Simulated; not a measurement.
**Bands by layer and vacuum level of the (111) face of fcc Sr (6-atom slab)**

Wanted: the bands by layer, the work function or ionisation potential, and valence spectra of the (111) face of fcc Sr (6-atom slab).

Method: DFT, PBEsol, plane-wave PAW, default files, scalar-relativistic.

## 1. Starting point

The cell holds 6 atoms: 6 Sr. Its edges and angles: a = 4.303 Å, b = 4.303 Å, c = 30.565 Å, α = 90.0°, β = 90.0°, γ = 60.0°. It derives from Sr. How the cell was made: stoichiometric; both faces alike. Regions: L1, 1 atom (1 Sr); L2, 1 atom (1 Sr); L3, 1 atom (1 Sr); rest, 3 atoms (3 Sr). Vacuum lies along c.

Structure file:

```cif
data_structure
_symmetry_space_group_name_H-M 'P 1'
_symmetry_Int_Tables_number 1
_cell_length_a 4.3025
_cell_length_b 4.3025
_cell_length_c 30.5650
_cell_angle_alpha 90.000
_cell_angle_beta 90.000
_cell_angle_gamma 60.000
_cell_volume 490.01
loop_
_atom_site_label
_atom_site_type_symbol
_atom_site_fract_x
_atom_site_fract_y
_atom_site_fract_z
_atom_site_occupancy
Sr1 Sr 0.00000 0.00000 0.78734 1
Sr2 Sr 0.33333 0.33333 0.67240 1
Sr3 Sr 0.66667 0.66667 0.55747 1
Sr4 Sr 0.00000 0.00000 0.44253 1
Sr5 Sr 0.33333 0.33333 0.32760 1
Sr6 Sr 0.66667 0.66667 0.21266 1
```

## 2. Relaxation

The cut or typed positions aren't at rest, and spectra shift with geometry, so the relaxation comes first. 2 atoms are held to stand for the bulk.

input.yaml

```yaml
crystal:
  lattice:
    - [4.3025326315, 0.0, 0.0]
    - [2.1512663157, 3.7261025595, 0.0]
    - [0.0, 0.0, 30.5650159147]
  atoms:
    - { symbol: Sr, position: [0.0, 0.0, 0.78733857] }
    - { symbol: Sr, position: [0.333333333, 0.333333333, 0.672403142] }
    - { symbol: Sr, position: [0.666666667, 0.666666667, 0.557467714] }
    - { symbol: Sr, position: [1.0, 0.0, 0.442532286] }
    - { symbol: Sr, position: [0.333333333, 0.333333333, 0.327596858] }
    - { symbol: Sr, position: [0.666666667, 0.666666667, 0.21266143] }
kpoints:
  mp_grid: { grid: [12, 12, 1] }
scf:
  occupations: { method: fermi_dirac, width: 0.05 }
  n_extra_bands: 8
hamiltonian:
  xc: pbesol
  pseudopotentials: { kind: paw }
output:
  forces: true
  write_potential: true
  volumetric_format: []
relax:
  f_tol: 0.03
  max_steps: 45
  constraints: [{ sites: [2, 3] }]
```

The run is started by

```
$ dft run input.yaml --threads 4 --pin off --max-ram 10240MiB --backend cpu --events-out ev --progress --plain --runs-dir out
```

Numbers of over 12 decimals in the logs are rounded to 6 here.

Output:

```text
scf.n_extra_bands = 8 over 30 filled bands (N_el = 60.0): the run solves 38 bands
Engine: dft, x86_64-unknown-linux-gnu
Pseudopotentials: kind: paw
Pseudopotential: Sr, paw, valence charge 10, recommended cutoff 420 eV (normal), Sr.paw
Functional definition: PBEsol
  exchange = pbesol_x
  correlation = pbesol_c
Crystal: 6 atoms, lattice volume = 490.008 Å³
Basis set: ecut = 420 eV, 9517 PW (Γ), exchange–correlation on 60×60×432 points (8 copies of the dense FFT grid, shifted against one another)
Bands: 38, of which v1, the nominal top of the filled ones, is band 30 counted from 1 (29 counted from 0)
Symmetry: 12 space group operations
Space group: P-3m1 (ITA 164), of the structure as read, at distance tolerance 7.9e-5 Å
k-points: 19 of 144
Non-local potential: Sr, projectors of the file, l = 0: 3, l = 1: 2, l = 2: 2
PAW form: soft (Blöchl's): semilocal exchange-correlation on the pseudo side does not see the compensation charge
PAW frozen core: Sr, regenerated for the run's functional, and the local potential with it (the file was generated under x = pbe(κ = 0.804, μ = 0.219515), c = pbe(β = 0.066725))
PAW one-centre angular grid: Sr, 110 points (default); XC on 64 Gauss nodes
Initial density: superposition of atomic densities (neutral atoms: chi_scale 0, normalization atom), corrected by the library's trained network
Initial wavefunctions: pseudopotential atomic-orbital guess
Functional: x = pbesol(κ = 0.804, μ = 0.123457), c = pbesol(β = 0.046)
SCF iter   1: F=—  HF=-20952.533233 eV  |F-HF|=—  |Δ(HF+E_count)|=         —  Δρ=2.77e-3  dr2=2.98e0  ethr=1.77e-3  ⟨swp⟩=14.3  Hψ=4664  notcnv=0
preconditioner: auto → LDOS  [metal: Δε(μ)=0.011 eV  Ē_g=1.872 eV  σ=0.050 eV  W_gap=0.06  n_scr=72 (ndim 8)  ℏωp=5.8 eV  f_vac=0.265  D(μ)=8.85/eV (n_scr^D=58)  β→1.0]
SCF iter   2: F=—  HF=-20952.474729 eV  |F-HF|=—  |Δ(HF+E_count)|=   5.85e-2  Δρ=8.62e-4  dr2=1.38e-2  ethr=1.77e-3  ⟨swp⟩=1.4  Hψ=882  notcnv=0
SCF iter   3: F=—  HF=-20952.474487 eV  |F-HF|=—  |Δ(HF+E_count)|=   2.42e-4  Δρ=3.72e-4  dr2=7.33e-3  ethr=2.30e-5  ⟨swp⟩=2.8  Hψ=1222  notcnv=0  defer=1
SCF iter   4: F=—  HF=-20952.474370 eV  |F-HF|=—  |Δ(HF+E_count)|=   1.17e-4  Δρ=1.06e-4  dr2=8.80e-4  ethr=1.22e-5  ⟨swp⟩=1.0  Hψ=722  notcnv=0
iter 5 did not close the SCF: its close was put off for the readings that it lacked (scf_convergence_deferred on its scf_iter line)
SCF iter   5: F=-20952.474348 eV  HF=-20952.474363 eV  |F-HF|=1.44e-5  |Δ(HF+E_count)|=   7.25e-6  Δρ=3.07e-5  dr2=2.06e-5  ethr=1.47e-6  ⟨swp⟩=1.4  Hψ=742  notcnv=0
SCF iter   6: F=-20952.474366 eV  HF=-20952.474367 eV  |F-HF|=1.42e-6  |Δ(HF+E_count)|=   4.58e-6  Δρ=1.09e-5  dr2=1.92e-6  ethr=3.44e-8  ⟨swp⟩=11.6  Hψ=6929  notcnv=0
SCF 1 converged in 6 iterations: F = -20952.474366 eV  dr2 = 1.92e-6
  greatest PAW one-centre occupation: 0.988 electrons in one spin orbital (limit 2), on the Sr atom at site 5 (counted from 0), in its partial waves of l = 0
relax step   1: F+E_penalty+E_count = -20952.47436596 eV  Δ(F+E_penalty+E_count) = +0.000e0 eV  max|allowed force component| = 1.486e-1 eV/Å  Δτ_max = 0.0000 Å  (6 SCF iters, dr2 threshold 2.25e-5 eV, accepted)
Initial density: handed on by an earlier stage of this run
Initial wavefunctions: those handed on with the density
iter 1 solved again at ethr=4.71e-4 eV; its pass at ethr=3.10e-3 eV (dr2=2.82e-1 eV) is discarded
SCF iter   1: F=—  HF=-20952.512650 eV  |F-HF|=—  |Δ(HF+E_count)|=         —  Δρ=1.33e-3  dr2=2.14e-1  ethr=4.71e-4  ⟨swp⟩=1.3  Hψ=3084  notcnv=0
preconditioner: auto → LDOS  [metal: Δε(μ)=0.063 eV  Ē_g=1.914 eV  σ=0.050 eV  W_gap=0.29  n_scr=72 (ndim 8)  ℏωp=5.8 eV  f_vac=0.278  D(μ)=8.04/eV (n_scr^D=34)  β→1.0]
SCF iter   2: F=—  HF=-20952.503570 eV  |F-HF|=—  |Δ(HF+E_count)|=   9.08e-3  Δρ=4.42e-4  dr2=5.44e-3  ethr=3.57e-4  ⟨swp⟩=2.3  Hψ=845  notcnv=0
SCF iter   3: F=—  HF=-20952.503586 eV  |F-HF|=—  |Δ(HF+E_count)|=   1.61e-5  Δρ=1.63e-4  dr2=4.22e-4  ethr=9.07e-6  ⟨swp⟩=2.4  Hψ=1233  notcnv=0
SCF iter   4: F=—  HF=-20952.503233 eV  |F-HF|=—  |Δ(HF+E_count)|=   3.53e-4  Δρ=6.33e-5  dr2=6.95e-5  ethr=7.04e-7  ⟨swp⟩=2.1  Hψ=1194  notcnv=0
SCF iter   5: F=—  HF=-20952.503231 eV  |F-HF|=—  |Δ(HF+E_count)|=   2.13e-6  Δρ=1.84e-5  dr2=4.48e-6  ethr=1.16e-7  ⟨swp⟩=2.0  Hψ=1207  notcnv=0
SCF iter   6: F=-20952.503231 eV  HF=-20952.503231 eV  |F-HF|=1.19e-7  |Δ(HF+E_count)|=   1.55e-7  Δρ=6.35e-6  dr2=5.63e-7  ethr=2.30e-9  ⟨swp⟩=13.2  Hψ=6595  notcnv=0
SCF 2 converged in 6 iterations: F = -20952.503231 eV  dr2 = 5.63e-7
  Residual-converged pass: ⟨swp⟩=1.1  Hψ=799  notcnv=0  max |occ|·‖R‖ = 7.1e-9 eV (tolerance 1.0e-8 eV)  dr2=5.63e-7  dr2_onsite=1.31e-8  max |Δocc| = 2.9e-10
relax step   2: F+E_penalty+E_count = -20952.50323070 eV  Δ(F+E_penalty+E_count) = -2.886e-2 eV  max|allowed force component| = 1.036e-1 eV/Å  Δτ_max = 0.1359 Å  (6 SCF iters, dr2 threshold 1.38e-6 eV, accepted)
iter 1 solved again at ethr=5.94e-4 eV; its pass at ethr=3.10e-3 eV (dr2=3.57e-1 eV) is discarded
SCF iter   1: F=—  HF=-20952.542554 eV  |F-HF|=—  |Δ(HF+E_count)|=         —  Δρ=1.94e-3  dr2=3.01e-1  ethr=5.94e-4  ⟨swp⟩=1.1  Hψ=3282  notcnv=0
preconditioner: auto → LDOS  [metal: Δε(μ)=0.087 eV  Ē_g=1.925 eV  σ=0.050 eV  W_gap=0.41  n_scr=72 (ndim 8)  ℏωp=5.8 eV  f_vac=0.293  D(μ)=7.13/eV (n_scr^D=14)  β→1.0]
SCF iter   2: F=—  HF=-20952.524154 eV  |F-HF|=—  |Δ(HF+E_count)|=   1.84e-2  Δρ=7.95e-4  dr2=3.68e-2  ethr=5.02e-4  ⟨swp⟩=3.0  Hψ=1013  notcnv=0
SCF iter   3: F=—  HF=-20952.521802 eV  |F-HF|=—  |Δ(HF+E_count)|=   2.35e-3  Δρ=2.26e-4  dr2=9.37e-4  ethr=6.13e-5  ⟨swp⟩=2.2  Hψ=1231  notcnv=0
SCF iter   4: F=—  HF=-20952.521897 eV  |F-HF|=—  |Δ(HF+E_count)|=   9.56e-5  Δρ=8.16e-5  dr2=1.37e-4  ethr=1.56e-6  ⟨swp⟩=2.0  Hψ=1154  notcnv=0
SCF iter   5: F=—  HF=-20952.521890 eV  |F-HF|=—  |Δ(HF+E_count)|=   7.16e-6  Δρ=1.82e-5  dr2=6.36e-6  ethr=2.29e-7  ⟨swp⟩=2.0  Hψ=1192  notcnv=0
SCF iter   6: F=—  HF=-20952.521526 eV  |F-HF|=—  |Δ(HF+E_count)|=   3.64e-4  Δρ=6.21e-6  dr2=5.70e-7  ethr=1.06e-8  ⟨swp⟩=2.7  Hψ=1259  notcnv=0
SCF iter   7: F=—  HF=-20952.521526 eV  |F-HF|=—  |Δ(HF+E_count)|=   1.15e-7  Δρ=2.87e-6  dr2=1.28e-7  ethr=1.67e-10  ⟨swp⟩=11.8  Hψ=5907  notcnv=0
SCF iter   8: F=-20952.521526 eV  HF=-20952.521526 eV  |F-HF|=1.94e-9  |Δ(HF+E_count)|=   1.39e-8  Δρ=6.49e-7  dr2=4.87e-9  ethr=1.67e-10  ⟨swp⟩=10.8  Hψ=5159  notcnv=0
SCF 3 converged in 8 iterations: F = -20952.521526 eV  dr2 = 4.87e-9
relax step   3: F+E_penalty+E_count = -20952.52152627 eV  Δ(F+E_penalty+E_count) = -1.830e-2 eV  max|allowed force component| = 4.524e-2 eV/Å  Δτ_max = 0.1947 Å  (8 SCF iters, accepted)
SCF iter   1: F=—  HF=-20952.525372 eV  |F-HF|=—  |Δ(HF+E_count)|=         —  Δρ=7.22e-4  dr2=1.34e-1  ethr=5.62e-4  ⟨swp⟩=4.4  Hψ=1611  notcnv=0
preconditioner: auto → LDOS  [metal: Δε(μ)=0.080 eV  Ē_g=1.914 eV  σ=0.050 eV  W_gap=0.36  n_scr=72 (ndim 8)  ℏωp=5.8 eV  f_vac=0.292  D(μ)=7.12/eV (n_scr^D=14)  β→1.0]
SCF iter   2: F=—  HF=-20952.523078 eV  |F-HF|=—  |Δ(HF+E_count)|=   2.29e-3  Δρ=2.57e-4  dr2=1.15e-2  ethr=2.24e-4  ⟨swp⟩=2.4  Hψ=934  notcnv=0
SCF iter   3: F=—  HF=-20952.522908 eV  |F-HF|=—  |Δ(HF+E_count)|=   1.70e-4  Δρ=8.21e-5  dr2=1.35e-4  ethr=1.92e-5  ⟨swp⟩=1.2  Hψ=725  notcnv=0
SCF iter   4: F=—  HF=-20952.522960 eV  |F-HF|=—  |Δ(HF+E_count)|=   5.28e-5  Δρ=4.62e-5  dr2=3.32e-5  ethr=2.25e-7  ⟨swp⟩=2.9  Hψ=1047  notcnv=0
SCF iter   5: F=—  HF=-20952.522577 eV  |F-HF|=—  |Δ(HF+E_count)|=   3.83e-4  Δρ=9.93e-6  dr2=1.15e-6  ethr=5.53e-8  ⟨swp⟩=2.0  Hψ=902  notcnv=0
SCF iter   6: F=—  HF=-20952.522577 eV  |F-HF|=—  |Δ(HF+E_count)|=   1.74e-7  Δρ=3.97e-6  dr2=3.19e-7  ethr=1.67e-10  ⟨swp⟩=12.4  Hψ=6188  notcnv=0
SCF iter   7: F=-20952.522577 eV  HF=-20952.522577 eV  |F-HF|=7.73e-9  |Δ(HF+E_count)|=   1.29e-8  Δρ=8.91e-7  dr2=8.64e-9  ethr=1.67e-10  ⟨swp⟩=11.2  Hψ=5349  notcnv=0
SCF 4 converged in 7 iterations: F = -20952.522577 eV  dr2 = 8.64e-9
relax step   4: F+E_penalty+E_count = -20952.52257708 eV  Δ(F+E_penalty+E_count) = -1.051e-3 eV  max|allowed force component| = 2.152e-2 eV/Å  Δτ_max = 0.0575 Å  (7 SCF iters, accepted)
NSCF: frozen V_eff on 19 k-points
the band table was solved once a step of the walk had ended and its energy, with any forces and stress, was formed, with the checks that follow a solve (3868 applications of the Hamiltonian). They found nothing against the state; the energy, forces and stress were not computed again (output.eigenvalues in the input reference)
WARN: The output density's exchange-correlation potential varies sharply where the density is thin. Do not read a vacuum level from v_tot or v_xc, or from such a field of the output density. On a cell that repeats whose density bears no net charge and no dipole along the vacuum's axis use v_es (v_loc + v_h of the components); under efield.dipole_correction with no amplitude use v_es + v_field, which holds any externa [...]
SCF converged after 7 iterations
Free energy (F): -20952.522577 eV
Harris-Foulkes:  -20952.522577 eV  (|F-HF|=7.73e-9)
Internal energy: -20952.460606 eV  (E = F + TS)
E sigma→0 (E₀):  -20952.491592 eV
Entropy (-TS):   -0.061971 eV (-10.328 meV/atom)
Fermi energy:    2.606793 eV
--- Per-component energies (eV) ---
  E_band       = -968.132531
  E_kinetic    = 1446.890302
  E_local      = -16802.083839  (includes V_loc(G=0)·N_el)
  E_nonlocal   = 1226.204728
  E_hartree    = 7180.459620
  E_xc         = -1015.395689
  E_vxc        = -949.687448  (∫ρ·V_xc dr)
  E_paw        = -15867.485969  (= ΣΔE_a)
  E_vpaw       = -250.378916  (= ΣTr[D̂ρ^β])
  E_aug_tail   = -0.000008  (compensation charges beyond the density's cutoff)
  E_ewald      = 2878.144165
  E_core_change = 0.806084  (= ΣΔE_core)
  E_smearing   = -0.061971  (= −TS)
  E_closure    = 0.000000  (closes the sum)
  Σ components = -20952.522577   (vs F -20952.522577, Δ=0.00e0)
--- Forces (eV/Å), atoms counted from 1 ---
  atom   1  Sr     0.00000000     0.00000000    -0.00518676
  atom   2  Sr     0.00000000     0.00000000     0.02152191
  atom   3  Sr    -0.00000000     0.00000000    -0.11417446
  atom   4  Sr     0.00000000    -0.00000000     0.11417446
  atom   5  Sr    -0.00000000    -0.00000000    -0.02152191
  atom   6  Sr    -0.00000000    -0.00000000     0.00518676
  max |Σ_I F_I| component: 1.71e-17 eV/Å
--- Band table (eV; the first three rows and the last of 19) ---
  k-point 0: bands = [... 26 lower, -0.3571, 0.1610, 0.7858, 1.2947, 2.7607, 2.8932, 3.1590, 3.6376, ... 4 higher]
  k-point 1: bands = [... 26 lower, -0.2640, 0.2523, 0.8759, 1.3904, 2.7655, 2.9199, 3.1769, 3.6298, ... 4 higher]
  k-point 2: bands = [... 26 lower, 0.0057, 0.5149, 1.1318, 1.6599, 2.7696, 2.9887, 3.2300, 3.5922, ... 4 higher]
  k-point 18: bands = [... 26 lower, 2.3892, 2.3920, 2.5085, 2.5085, 2.6831, 2.6831, 2.7031, 2.9238, ... 4 higher]
--- Relaxed structure (4 steps of the walk, 4 accepted, 0 SCFs on fresh bases) ---
  F+E_penalty+E_count = -20952.52257708 eV   max|allowed force component| = 2.152e-2 eV/Å
  atoms:
    - { symbol: Sr, position: [-7.242836916709271e-18, 9.053546145865549e-18, 0.775409] }
    - { symbol: Sr, position: [0.333333, 0.333333, 0.667192] }
    - { symbol: Sr, position: [0.666667, 0.666667, 0.557467714] }
    - { symbol: Sr, position: [1.000000, 0.0, 0.442532] }
    - { symbol: Sr, position: [0.333333, 0.333333, 0.332808] }
    - { symbol: Sr, position: [0.666667, 0.666667, 0.224591] }
```

It took 11 s on 4 threads of AMD EPYC 9R14 (Zen 4), shared host; peak memory 1 GiB.

The steps of the relaxation:

| step | energy less that of the first step (eV) | largest force component (eV/Å) |
| --- | --- | --- |
| 1 | 0.0000 | 0.1486 |
| 2 | -0.0289 | 0.1036 |
| 3 | -0.0472 | 0.0452 |
| 4 | -0.0482 | 0.0215 |

The run keeps the 12 symmetry operations that it works with, so distortions that break them were not tested.

The atoms that moved most (Å):

```csv
atom,dx,dy,dz,length
Sr6,0.000,0.000,0.365,0.365
Sr1,0.000,0.000,-0.365,0.365
Sr2,0.000,0.000,-0.159,0.159
Sr5,0.000,0.000,0.159,0.159
```

Final coordinates:

```cif
data_structure
_symmetry_space_group_name_H-M 'P 1'
_symmetry_Int_Tables_number 1
_cell_length_a 4.3025
_cell_length_b 4.3025
_cell_length_c 30.5650
_cell_angle_alpha 90.000
_cell_angle_beta 90.000
_cell_angle_gamma 60.000
_cell_volume 490.01
loop_
_atom_site_label
_atom_site_type_symbol
_atom_site_fract_x
_atom_site_fract_y
_atom_site_fract_z
_atom_site_occupancy
Sr1 Sr 0.00000 0.00000 0.77541 1
Sr2 Sr 0.33333 0.33333 0.66719 1
Sr3 Sr 0.66667 0.66667 0.55747 1
Sr4 Sr 0.00000 0.00000 0.44253 1
Sr5 Sr 0.33333 0.33333 0.33281 1
Sr6 Sr 0.66667 0.66667 0.22459 1
```

Numbers from this step:

| Property | Result |
| --- | --- |
| free energy | -20952.5226 eV |
| energy at zero smearing | -20952.4916 eV |
| smearing term TS | 0.06197 eV |
| Fermi energy | 2.607 eV |
| symmetry operations | 12 |
| work function, upper face | 2.595 eV |
| work function, lower face | 2.595 eV |

The relaxation ends 8.0 meV an atom lower, with a largest force component of 0.022 eV/Å on the free atoms.

## 3. Layer-resolved bands, DOS and potential

The main run: bands along the zone's path, each state's share in the top and middle regions, the DOS and the planar potential.

input.yaml

```yaml
crystal:
  lattice:
    - [4.3025326315, 0.0, 0.0]
    - [2.1512663157, 3.7261025595, 0.0]
    - [0.0, 0.0, 30.5650159147]
  atoms:
    - { symbol: Sr, position: [0.0, 0.0, 0.7754091339] }
    - { symbol: Sr, position: [0.3333333333, 0.3333333333, 0.6671922883] }
    - { symbol: Sr, position: [0.6666666667, 0.6666666667, 0.557467714] }
    - { symbol: Sr, position: [1.0, 0.0, 0.442532286] }
    - { symbol: Sr, position: [0.3333333333, 0.3333333333, 0.3328077117] }
    - { symbol: Sr, position: [0.6666666667, 0.6666666667, 0.2245908661] }
kpoints:
  mp_grid: { grid: [12, 12, 1] }
scf:
  occupations: { method: fermi_dirac, width: 0.05 }
  n_extra_bands: 18
hamiltonian:
  xc: pbesol
  pseudopotentials: { kind: paw }
output:
  forces: true
  write_potential: true
  volumetric_format: []
  efg: { contact_densities: true }
  dos:
    projected: true
    de: 0.05
    e_range: [-30, 12]
    method: { smearing: { sigma: 0.15, scheme: gaussian } }
  eigenstates:
    kpoints:
      - [-0.33333333, 0.33333333, 0.0]
      - [-0.36666667, 0.31666667, 0.0]
      - [-0.4, 0.3, 0.0]
      - [-0.43333333, 0.28333333, 0.0]
      - [-0.46666667, 0.26666667, 0.0]
      - [0.5, 0.25, 0.0]
      # [... 40 more points ...]
      - [-0.36666667, 0.26666667, 0.0]
      - [-0.35, 0.3, 0.0]
    e_range: [-8.0, 4.0]
    unfold:
      supercell_matrix: [[1, 0, 0], [0, 1, 0], [0, 0, 1]]
      layers:
        axis: 3
        edges: [0.093722, 0.278699, 0.445891, 0.554109, 0.7213, 0.906277]
```

Output:

```text
[...]
Sr: output.efg is read without spin–orbit coupling, which moves field gradients at and beside such atoms by some per cent and up to a factor of two; PAW files take it under magnetization.noncollinear and magnetization.spin_orbit
[...]
Crystal: 6 atoms, lattice volume = 490.008 Å³
Basis set: ecut = 420 eV, 9517 PW (Γ), exchange–correlation on 60×60×432 points (8 copies of the dense FFT grid, shifted against one another)
Bands: 48, of which v1, the nominal top of the filled ones, is band 30 counted from 1 (29 counted from 0)
Symmetry: 12 space group operations
[...]
k-points: 19 of 144
[...]
SCF iter   1: F=—  HF=-20952.584763 eV  |F-HF|=—  |Δ(HF+E_count)|=         —  Δρ=2.86e-3  dr2=2.88e0  ethr=1.77e-3  ⟨swp⟩=12.5  Hψ=6186  notcnv=0  defer=19
[...]
SCF iter   8: F=-20952.522577 eV  HF=-20952.522577 eV  |F-HF|=9.52e-9  |Δ(HF+E_count)|=   2.51e-9  Δρ=6.98e-7  dr2=8.82e-9  ethr=1.67e-10  ⟨swp⟩=11.0  Hψ=6094  notcnv=0
SCF 1 converged in 8 iterations: F = -20952.522577 eV  dr2 = 8.82e-9
[...]
NSCF: frozen V_eff on 48 k-points
[...]
SCF converged after 8 iterations
Free energy (F): -20952.522577 eV
[...]
Internal energy: -20952.460606 eV  (E = F + TS)
E sigma→0 (E₀):  -20952.491591 eV
Entropy (-TS):   -0.061972 eV (-10.329 meV/atom)
Fermi energy:    2.606736 eV
[...]
--- Forces (eV/Å), atoms counted from 1 ---
  atom   1  Sr     0.00000000     0.00000000    -0.00516033
  atom   2  Sr     0.00000000     0.00000000     0.02152071
  atom   3  Sr    -0.00000000     0.00000000    -0.11418207
  atom   4  Sr     0.00000000    -0.00000000     0.11418207
  atom   5  Sr    -0.00000000    -0.00000000    -0.02152071
  atom   6  Sr    -0.00000000    -0.00000000     0.00516033
  max |Σ_I F_I| component: 3.47e-18 eV/Å
--- PAW observables at the nuclei: V_zz in 10²¹ V/m², potentials from the cell's mean, atoms counted from 1 ---
  atom   1  Sr V_zz =    +4.131305   η = 0.0000   by run symmetry: allowed
            electrostatic potential = -5500.555395 V   contact ρ = 400407.759897 e/Å³
  atom   2  Sr V_zz =    +2.006597   η = 0.0000   by run symmetry: allowed
            electrostatic potential = -5500.999625 V   contact ρ = 400405.196465 e/Å³
  atom   3  Sr V_zz =    +1.170953   η = 0.0000   by run symmetry: allowed
            electrostatic potential = -5500.893833 V   contact ρ = 400405.075260 e/Å³
  atom   4  Sr V_zz =    +1.170953   η = 0.0000   by run symmetry: allowed
            electrostatic potential = -5500.893833 V   contact ρ = 400405.075260 e/Å³
  atom   5  Sr V_zz =    +2.006597   η = 0.0000   by run symmetry: allowed
            electrostatic potential = -5500.999625 V   contact ρ = 400405.196465 e/Å³
  atom   6  Sr V_zz =    +4.131305   η = 0.0000   by run symmetry: allowed
            electrostatic potential = -5500.555395 V   contact ρ = 400407.759897 e/Å³
--- Band table (eV; the first three rows and the last of 19) ---
  k-point 0: bands = [... 26 lower, -0.3572, 0.1609, 0.7857, 1.2947, 2.7607, 2.8931, 3.1589, 3.6376, ... 14 higher]
  k-point 1: bands = [... 26 lower, -0.2641, 0.2523, 0.8758, 1.3903, 2.7654, 2.9199, 3.1769, 3.6297, ... 14 higher]
  k-point 2: bands = [... 26 lower, 0.0056, 0.5148, 1.1318, 1.6599, 2.7696, 2.9886, 3.2299, 3.5921, ... 14 higher]
  k-point 18: bands = [... 26 lower, 2.3892, 2.3919, 2.5085, 2.5085, 2.6830, 2.6830, 2.7030, 2.9237, ... 14 higher]
```

Run time: 14 s. Hardware: 4 threads; peak memory 1.3 GiB.

This step gave:

| Property | Result |
| --- | --- |
| zero of energy | Fermi level |
| share of occupied states in no projected shell | 0.0554 of the occupied states in the window |
| DOS at the Fermi level | 7.918 states/eV/cell |

A(k,E), total over k along the path and E. Zero: Fermi level.

Values in eV⁻¹, 12 rows by 16 columns, each cell a mean:
```
 1.0  2.1  4.1  5.1  6.3 10.3 11.1 10.9  8.2  4.9  5.5  5.8  5.9  4.6  1.9  1.0
 6.8  6.1  5.6  6.8  5.7  3.0  2.6  2.7  4.2  6.6  5.6  4.3  4.1  4.6  6.5  6.8
 9.8  9.0  7.1  4.0  3.1  3.1  3.2  3.2  3.1  3.3  5.4  7.1  7.1  7.0  7.4  9.4
 4.5  3.5  2.2  1.9  1.2  0.5  0.4  0.4  0.9  1.6  2.2  3.3  4.8  5.5  6.2  4.9
 0.3  1.7  2.7  1.9  1.7  1.9  1.8  1.9  1.8  1.8  2.2  3.1  2.3  1.6  0.5  0.3
 0.1  0.2  1.2  2.6  2.1  1.6  1.7  1.6  1.9  2.4  2.3  0.5  0.2  0.2  0.1  0.1
 0.1  0.1  0.1  0.6  2.1  2.7  2.4  2.5  2.5  1.4  0.2  0.1  0.1  0.1  0.1  0.1
 0.0  0.0  0.1  0.1  0.2  0.5  1.0  0.8  0.3  0.1  0.1  0.0  0.0  0.0  0.0  0.0
 0.0  0.0  0.0  0.0  0.1  0.1  0.1  0.1  0.1  0.0  0.0  0.0  0.0  0.0  0.0  0.0
 0.0  0.0  0.0  0.0  0.0  0.0  0.0  0.0  0.0  0.0  0.0  0.0  0.0  0.0  0.0  0.0
 0.0  0.0  0.0  0.0  0.0  0.0  0.0  0.0  0.0  0.0  0.0  0.0  0.0  0.0  0.0  0.0
 0.0  0.0  0.0  0.0  0.0  0.0  0.0  0.0  0.0  0.0  0.0  0.0  0.0  0.0  0.0  0.0
```
Columns: k along the path (Å⁻¹) from 0 to 2.30; rows upwards: E (eV) from -7.7 to 2.34.

(Part 1 of 2 ends here.)

[Logs are printed without paths, hosts, clocks, repeated set-up lines and the standing remarks that a program may print on its own settings, such as how far it seeks lower states.]

[Hosts, paths, dates, database ids (printed as entryN), source tags and the programs' standing remarks are cut or masked in the printed files.]

[Maps of the electrostatic potential energy from the program leave out the sawtooth potential of an applied field or a dipole correction, so their vacuum need not be flat; work functions include it.]
